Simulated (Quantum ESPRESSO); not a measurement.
# AlN (P6_3mc): modes at Γ and the response to a field, part 3 of 3

Which modes does AlN (P6_3mc) have at the zone centre?

Quantum ESPRESSO 7.5; DFT LDA, scalar-relativistic, plane waves, PseudoDojo norm-conserving pseudopotentials.

So far. Step 5 (Linear response at Γ): The acoustic modes at Γ come out as far as 0.7 cm⁻¹ from zero, where they should vanish, a small numerical error; the Born charges miss their sum rule by 0.0026 e, which is good. Step 6 (Zone-centre analysis): The rule moves no optical mode by more than 0.1 cm⁻¹. The relaxed cell has a = 3.082, c = 4.933 Å (conventional setting).

The database entry behind the starting cell differs from later determinations by our own check (inner coordinate u about 0.002 short), so it need not match the best structure at ambient conditions.

### 7. The LO-TO splitting (1 0 0)

A longitudinal polar mode sets up a macroscopic field that stiffens it; the term hangs on the direction from which q goes to zero.

Input file dynmat.in:

```
 &input
    fildyn='g.dyn',
    asr='crystal',
    fileig='dynmat.eig',
    q(1)=1.0,
    q(2)=0.0,
    q(3)=0.0,
 /
```

Launch:

```console
$ dynmat.x -in dynmat.in > dynmat.out
```

The program printed:

```text
[banner, memory and clock lines left out]
Program DYNMAT v.7.5

     Reading Dynamical Matrix from file g.dyn
     ...Force constants read
     ...epsilon and Z* read
     Acoustic Sum Rule: || Z*(ASR) - Z*(orig)|| =    1.297570E-03
     Acoustic Sum Rule: ||dyn(ASR) - dyn(orig)||=    2.138913E-06

     Polarizability (A^3 units)
     multiply by 0.467386 for Clausius-Mossotti correction
        10.809034   -0.000000    0.000000
        -0.000000   10.809034   -0.000000
         0.000000   -0.000000   11.503458

     IR activities are in (D/A)^2/amu units

# mode   [cm-1]    [THz]      IR
    1     -0.00   -0.0000    0.0000
    2      0.00    0.0000    0.0000
    3      0.00    0.0000    0.0000
    4    241.57    7.2420    0.0000
    5    241.57    7.2420    0.0000
    6    554.83   16.6334    0.0000
    7    625.37   18.7483   35.6679
    8    672.85   20.1714    0.0000
    9    672.85   20.1714    0.0000
   10    683.52   20.4915   31.4873
   11    735.89   22.0615    0.0000
   12    920.81   27.6051   31.4873

[end of the log left out, with the tail of the file of modes that dynmat.x writes under the same name]
```

It took 0.45 s on 1 thread of Arm Neoverse V2, shared host.

Read from the output:

- highest mode moved by the LO-TO term: 920.8 cm⁻¹

Zone-centre frequencies as printed; negative means imaginary. Modes:

| mode | frequency (cm⁻¹) |
| --- | --- |
| 1 | 0 |
| 2 | 0 |
| 3 | 0 |
| 4 | 241.6 |
| 5 | 241.6 |
| 6 | 554.8 |
| 7 | 625.4 |
| 8 | 672.9 |
| 9 | 672.9 |
| 10 | 683.5 |
| 11 | 735.9 |
| 12 | 920.8 |

The field moves one mode, from 684 to 921 cm⁻¹; the others stay.

### 8. Modes along a direction of q (0 0 1)

Input file dynmat.in:

```
 &input
    fildyn='g.dyn',
    asr='crystal',
    fileig='dynmat.eig',
    q(1)=0.0,
    q(2)=0.0,
    q(3)=1.0,
 /
```

Launch:

```console
$ dynmat.x -in dynmat.in > dynmat.out
```

The program printed:

```text
[banner, memory and clock lines left out]
Program DYNMAT v.7.5

     Reading Dynamical Matrix from file g.dyn
     ...Force constants read
     ...epsilon and Z* read
     Acoustic Sum Rule: || Z*(ASR) - Z*(orig)|| =    1.297570E-03
     Acoustic Sum Rule: ||dyn(ASR) - dyn(orig)||=    2.138913E-06

     Polarizability (A^3 units)
     multiply by 0.467386 for Clausius-Mossotti correction
        10.809034   -0.000000    0.000000
        -0.000000   10.809034   -0.000000
         0.000000   -0.000000   11.503458

     IR activities are in (D/A)^2/amu units

# mode   [cm-1]    [THz]      IR
    1     -0.00   -0.0000    0.0000
    2     -0.00   -0.0000    0.0000
    3      0.00    0.0000    0.0000
    4    241.57    7.2420    0.0000
    5    241.57    7.2420    0.0000
    6    554.83   16.6334    0.0000
    7    672.85   20.1714    0.0000
    8    672.85   20.1714    0.0000
    9    683.52   20.4915   31.4873
   10    683.52   20.4915   31.4873
   11    735.89   22.0615    0.0000
   12    895.54   26.8476   35.6679

[end of the log left out, with the tail of the file of modes that dynmat.x writes under the same name]
```

Elapsed: 0.45 s, on 1 thread.

Read from the output:

```
highest mode moved by the LO-TO term : 895.5 cm⁻¹
```

Zone-centre frequencies as printed; negative means imaginary. Modes:

| mode | frequency (cm⁻¹) |
| --- | --- |
| 1 | 0 |
| 2 | 0 |
| 3 | 0 |
| 4 | 241.6 |
| 5 | 241.6 |
| 6 | 554.8 |
| 7 | 672.9 |
| 8 | 672.9 |
| 9 | 683.5 |
| 10 | 683.5 |
| 11 | 735.9 |
| 12 | 895.5 |

The field moves one mode, from 625 to 896 cm⁻¹; the others stay.

### 9. Modes along a direction of q (1 1 1)

Input file dynmat.in:

```
 &input
    fildyn='g.dyn',
    asr='crystal',
    fileig='dynmat.eig',
    q(1)=1.0,
    q(2)=1.0,
    q(3)=1.0,
 /
```

Launch:

```console
$ dynmat.x -in dynmat.in > dynmat.out
```

The program printed:

```text
[banners, grids, parts of the stress and lines that vanish by symmetry left out]
[banner, memory and clock lines left out]
Program DYNMAT v.7.5

     Reading Dynamical Matrix from file g.dyn
     ...Force constants read
     ...epsilon and Z* read
     Acoustic Sum Rule: || Z*(ASR) - Z*(orig)|| =    1.297570E-03
     Acoustic Sum Rule: ||dyn(ASR) - dyn(orig)||=    2.138913E-06

     Polarizability (A^3 units)
     multiply by 0.467386 for Clausius-Mossotti correction
        10.809034   -0.000000    0.000000
        -0.000000   10.809034   -0.000000
         0.000000   -0.000000   11.503458

     IR activities are in (D/A)^2/amu units

# mode   [cm-1]    [THz]      IR
    1     -0.00   -0.0000    0.0000
    2      0.00    0.0000    0.0000
[...]
11    735.89   22.0615    0.0000
   12    913.23   27.3778   32.6569

[end of the log left out, with the tail of the file of modes that dynmat.x writes under the same name]
```

The job ended after 0.45 s (1 thread).

This step gave:

* highest mode moved by the LO-TO term: 913.2 cm⁻¹

Zone-centre frequencies as printed; negative means imaginary. Modes:

| mode | frequency (cm⁻¹) |
| --- | --- |
| 1 | 0 |
| 2 | 0 |
| 3 | 0 |
| 4 | 241.6 |
| 5 | 241.6 |
| 6 | 554.8 |
| 7 | 644.5 |
| 8 | 672.9 |
| 9 | 672.9 |
| 10 | 683.5 |
| 11 | 735.9 |
| 12 | 913.2 |

The field moves 2 modes; the highest of them now lies at 913 cm⁻¹, where the highest that moved away lay at 684.

### 10. Outcome

* space group after relaxation: P6_3mc
* volume per atom: 10.1 Å³
* gap on the k-mesh: 4.49 eV
* highest optical zone-centre mode (no LO-TO term): 735.9 cm⁻¹
* lowest optical zone-centre mode: 241.6 cm⁻¹
* highest mode moved by the LO-TO term: 920.8 cm⁻¹
* mean high-frequency dielectric constant: 4.42
* largest Born charge in size (third of the trace): 2.56 e
* mean static dielectric constant: 8.38
* imaginary optical modes at the zone centre (no q mesh in this session): none

What this shows: At the LDA level the optical modes of AlN (P6_3mc) at the zone centre (no LO-TO term) run from 242 to 736 cm⁻¹. Along the directions run, the highest mode that the macroscopic field moves lies at 921 cm⁻¹. Lattice motion raises the mean dielectric constant from 4.419 to 8.378. The Born charge of N is -2.562 e against a formal charge of -3, somewhat under it. Of the 9 optical modes, 4 are Raman active alone, 2 are silent and 3 are both infrared and Raman active. These are harmonic frequencies at zero temperature: anharmonic shifts and linewidths and thermal expansion are left out.

Computed beside measured:

| quantity | measured | LDA PseudoDojo norm-conserving, Quantum ESPRESSO |
| --- | --- | --- |
| lattice constant a (Å) | 3.111 | 3.082 (-0.9 %) |
| Raman mode, E2(low) (cm⁻¹) | 247.6 | 242 (-2.4 %) |
| Raman mode, A1(TO) (cm⁻¹) | 610.4 | 625 (+2.5 %) |
| Raman mode, E2(high) (cm⁻¹) | 656.1 | 673 (+2.5 %) |
| Raman mode, E1(TO) (cm⁻¹) | 669.1 | 684 (+2.2 %) |

Measured values from arxiv:1112.6088 (2011) and pmc:10004678 (2023).

Verdict: Measured modes were matched to the nearest mode of that symmetry; at LDA PseudoDojo norm-conserving, Quantum ESPRESSO, 4 of them have a partner, and the computed frequencies miss them by 2.4 % on average (mean signed +1.2 %), which is good agreement. The lattice constant a is off by -0.9 %: fair agreement. The grades are ours: good and fair within 0.7 and 1.5 % for the lattice constant a and 3 and 7 % for the Raman mode. For lattice constants and Raman mode the calculation has a static lattice, without zero-point motion or thermal expansion (measured at up to 300 K).

[Host names and launcher messages were left out of these logs when they were recorded.]

[Logs are printed without paths, hosts, clocks, repeated set-up lines and the standing remarks that a program may print on its own settings, such as how far it seeks lower states.]

[Hosts, paths, dates, database ids (printed as entryN), source tags and the programs' standing remarks are cut or masked in the printed files.]
